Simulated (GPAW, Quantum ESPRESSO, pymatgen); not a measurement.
**Which functional reproduces the cell of Germanium?**

The experiment: a structure determination of Germanium (doi:10.1107/S0021889875010965, 1975; from the Crystallography Open Database) gives coordinates of symmetry Fd-3m and, in the standard setting, a = 5.6578 Å, at 298.15 K. Of 2 other database entries left by a screen for date, conditions and known doubts (one for each paper, copies merged, outliers from papers on other subjects dropped), 2 agree within 0.3 % on the edges; their volumes differ by less than 0.1 %. The database also has entries of this formula in P4_32_12 and Cmce, which weren't examined. The calculations give a static lattice, without the thermal and zero-point expansion that the measured cell holds, so a cell somewhat smaller than measured can be the better one. How near does each level of theory come, and at what cost?

Method: plane-wave DFT, scalar-relativistic, without spin-orbit coupling; levels PBE, PBEsol, LDA, vdW-DF-cx, rVV10 and PBE-D3(BJ), program as each step says, in Quantum ESPRESSO 7.5.

This is a report of a sequence of runs, with most program output left out.

**1. Set-up**

It takes space group Fd-3m (No. 227, cubic). Conventional cell: a = 5.658 Å, b = 5.658 Å, c = 5.658 Å, α = 90.00°, β = 90.00°, γ = 90.00°. Nearest to Ge lie 4 Ge at 2.45 Å.

**2. PBE, the base run (Quantum ESPRESSO, GBRV 1.5 ultrasoft)**

The work starts with PBE at the base settings of this series. The cutoff is 544 eV.

The input, pw.in:

```
&control
  calculation = 'vc-relax'
  pseudo_dir = './'
  outdir = './tmp'
  disk_io = 'none'
  tstress = .true.
  tprnfor = .true.
  forc_conv_thr = 3.89e-04
  etot_conv_thr = 1.0e-4
  nstep = 60
/
&system
  ibrav = 0
  nat = 2
  ntyp = 1
  ecutwfc = 40
  ecutrho = 240
  occupations = 'smearing'
  smearing = 'fd'
  degauss = 0.00367
/
&electrons
  conv_thr = 1.0e-08
  mixing_beta = 0.4
  electron_maxstep = 120
/
&ions
/
&cell
  press_conv_thr = 0.15
/
ATOMIC_SPECIES
  Ge 72.630 ge_pbe_v1.4.uspp.F.UPF
CELL_PARAMETERS angstrom
  0.00000000 2.82891000 2.82891000
  2.82891000 0.00000000 2.82891000
  2.82891000 2.82891000 0.00000000
ATOMIC_POSITIONS crystal
  Ge 0.00000000 0.00000000 0.00000000
  Ge 0.25000000 0.25000000 0.25000000
K_POINTS automatic
  10 10 10 0 0 0
```

On the command line:

```sh
$ OMP_NUM_THREADS=1 mpirun -n 4 pw.x -nk 4 -in pw.in > pw.x.log
```

The job ended after 18 s (4 MPI ranks of Arm Neoverse V1, shared host; peak memory 0.29 GiB; 72 s of CPU time).

The steps of the relaxation:

| step | energy less that of the first step (eV) | largest force (eV/Å) | volume (Å³) |
| --- | --- | --- | --- |
| 1 | 0.0000 | 0.0000 | 45.28 |
| 2 | -0.0152 | 0.0000 | 46.11 |
| 3 | -0.0243 | 0.0000 | 47.04 |
| 4 | -0.0262 | 0.0000 | 47.69 |
| 5 | -0.0262 | 0.0000 | 47.73 |
| 6 | -0.0264 | 0.0000 | 47.73 |

| conventional cell, symmetrised | before | after | change |
| --- | --- | --- | --- |
| a (Å) | 5.658 | 5.758 | +1.8 % |
| b (Å) | 5.658 | 5.758 | +1.8 % |
| c (Å) | 5.658 | 5.758 | +1.8 % |
| volume (Å³/atom) | 22.64 | 23.87 | +5.4 % |

The relaxed structure:

```
CELL_PARAMETERS angstrom
0.00000 2.87914 2.87914
2.87914 0.00000 2.87914
2.87914 2.87914 0.00000
ATOMIC_POSITIONS crystal
Ge 0.00000 0.00000 0.00000
Ge 0.25000 0.25000 0.25000
```

Quantum ESPRESSO ends a cell relaxation with one calculation on a basis chosen anew, whose energy isn't comparable with those of the walk. The program keeps the symmetry of the start, so no distortion to lower symmetry was tested.

Conventional cell: a = 5.7583 Å (+1.78 %); volume 23.866 Å³ an atom.

PBE: volume error +5.4 %.

**3. PBEsol**

PBEsol weakens the gradient correction of PBE to suit densely packed solids, so it should fall between LDA and PBE.

pw.in: that of step 2 with these lines changed.

```diff
@@ -32,3 +32,3 @@
 ATOMIC_SPECIES
-  Ge 72.630 ge_pbe_v1.4.uspp.F.UPF
+  Ge 72.630 ge_pbesol_v1.4.uspp.F.UPF
 CELL_PARAMETERS angstrom
```

Elapsed: 14 s, on 4 MPI ranks; peak memory 0.29 GiB; 57 s of CPU time.

Conventional cell: a = 5.6741 Å (+0.29 %); volume 22.835 Å³ an atom.

PBEsol: volume error +0.9 %, against +5.4 % for PBE; the edges move by 1.46 % at most.

**4. LDA**

LDA binds too strongly as a rule, so it should give a small cell.

pw.in: that of step 3 with these lines changed.

```diff
@@ -32,3 +32,3 @@
 ATOMIC_SPECIES
-  Ge 72.630 ge_pbesol_v1.4.uspp.F.UPF
+  Ge 72.630 ge_lda_v1.4.uspp.F.UPF
 CELL_PARAMETERS angstrom
```

It took 14 s on 4 MPI ranks; peak memory 0.28 GiB; 55 s of CPU time.

Conventional cell: a = 5.6213 Å (-0.64 %); volume 22.204 Å³ an atom.

LDA: volume error -1.9 %, against +5.4 % for PBE; the edges move by 2.38 % at most.

**5. vdW-DF-cx**

vdW-DF-cx is a nonlocal functional that holds dispersion in the density itself; it runs on the PBE potentials.

pw.in: that of step 4 with these lines changed.

```diff
@@ -20,2 +20,3 @@
   degauss = 0.00367
+  input_dft = 'vdw-df-cx'
 /
@@ -32,3 +33,3 @@
 ATOMIC_SPECIES
-  Ge 72.630 ge_lda_v1.4.uspp.F.UPF
+  Ge 72.630 ge_pbe_v1.4.uspp.F.UPF
 CELL_PARAMETERS angstrom
```

Run time: 36 s. Hardware: 4 MPI ranks; peak memory 0.35 GiB.

Conventional cell: a = 5.6682 Å (+0.18 %); volume 22.764 Å³ an atom.

vdW-DF-cx: volume error +0.6 %, against +5.4 % for PBE; the edges move by 1.56 % at most.

**6. rVV10**

rVV10 joins a stiff exchange to a nonlocal correlation term; it runs on the PBE potentials.

pw.in: that of step 5 with these lines changed.

```diff
@@ -20,3 +20,3 @@
   degauss = 0.00367
-  input_dft = 'vdw-df-cx'
+  input_dft = 'rvv10'
 /
```

It took 28 s on 4 MPI ranks; peak memory 0.41 GiB; 1.9 min of CPU time.

Conventional cell: a = 5.8017 Å (+2.54 %); volume 24.411 Å³ an atom.

rVV10: volume error +7.8 %, against +5.4 % for PBE; the edges move by 0.75 % at most.

**7. LDA (GPAW)**

Another program, GPAW, with other potentials tests how much of the LDA result belongs to the implementation.

An ASE script drives it: GPAW 26.7.0, plane waves to 700 eV, k-mesh 10×10×10, Fermi–Dirac 0.05 eV, symmetry fixed, BFGS on atoms and cell to 0.01 eV/Å.

On the command line:

```sh
$ OMP_NUM_THREADS=1 mpirun -n 4 gpaw python run.py > run.log
```

Conventional cell: a = 5.6311 Å (-0.47 %); volume 22.319 Å³ an atom.

LDA (GPAW): volume error -1.4 %, against -1.9 % for LDA; the edges move by 0.17 % at most.

**8. PBE-D3(BJ)**

Semilocal functionals miss long-range dispersion, so an attractive term is added, which should shrink the cell.

pw.in: that of step 6 with these lines changed.

```diff
@@ -20,3 +20,5 @@
   degauss = 0.00367
-  input_dft = 'rvv10'
+  vdw_corr = 'dft-d3'
+  dftd3_version = 4
+  dftd3_threebody = .false.
 /
```

On the command line:

```sh
$ OMP_NUM_THREADS=1 mpirun -n 4 pw.x -nk 4 -in pw.in > pw.x.log
```

Elapsed: 17 s, on 4 MPI ranks; peak memory 0.32 GiB.

Conventional cell: a = 5.6977 Å (+0.71 %); volume 23.121 Å³ an atom.

PBE-D3(BJ): volume error +2.1 %, against +5.4 % for PBE; the edges move by 1.05 % at most.

**9. Side by side**

| run | Δa (%) | ΔV (%) | wall time |
| --- | --- | --- | --- |
| PBE | +1.78 | +5.4 | 18 s |
| PBEsol | +0.29 | +0.9 | 14 s |
| LDA | -0.64 | -1.9 | 14 s |
| vdW-DF-cx | +0.18 | +0.6 | 36 s |
| rVV10 | +2.54 | +7.8 | 28 s |
| LDA (GPAW) | -0.47 | -1.4 | – |
| PBE-D3(BJ) | +0.71 | +2.1 | 17 s |

Quantum ESPRESSO times are on 4 MPI ranks of Arm Neoverse V1, shared host.

**10. Outcome**

* measured volume: 22.639 Å³ an atom
* range over the levels shown, base settings: -1.9 to +7.8 %
* a, vdW-DF-cx: 5.6682 Å (measured 5.6578 Å)

Among the levels shown here at base settings, second runs of a level in another program or with other potentials apart, nearest the measured volume is vdW-DF-cx (+0.6 %) and furthest rVV10 (+7.8 %). Thermal and zero-point motion add to the measured volume, from a few tenths of a percent in stiff or open networks to a few percent in soft salts, soft metals and crystals of the lightest elements, and a static lattice lacks it, so the fair target lies somewhat below the measured value, by an amount that wasn't calculated. The order among levels that lie close together is therefore not settled, and convergence was looked at for the base level at most. LDA and PBE bracket the measured volume, as they mostly do. Dispersion changes the volume by -3.3 points in PBE-D3(BJ). LDA (GPAW) lands +0.5 points from the LDA run in Quantum ESPRESSO; its own cutoff and mesh weren't tested. Among the Quantum ESPRESSO levels shown, wall times run from 14 s (LDA) to 36 s (vdW-DF-cx); they depend on the number of relaxation steps and on a shared host as well as on the functional. The series held 12 more runs that this account leaves out, of which 2 used unsound settings on purpose. Further levels at base settings are among them, so «nearest», «furthest» and the ranges hold for the levels shown alone.

[Logs are printed without paths, hosts, clocks, repeated set-up lines and the standing remarks that a program may print on its own settings, such as how far it seeks lower states.]

[Hosts, paths, dates, database ids (printed as entryN), source tags and the programs' standing remarks are cut or masked in the printed files.]

[Quantum ESPRESSO's closing line is left out.]
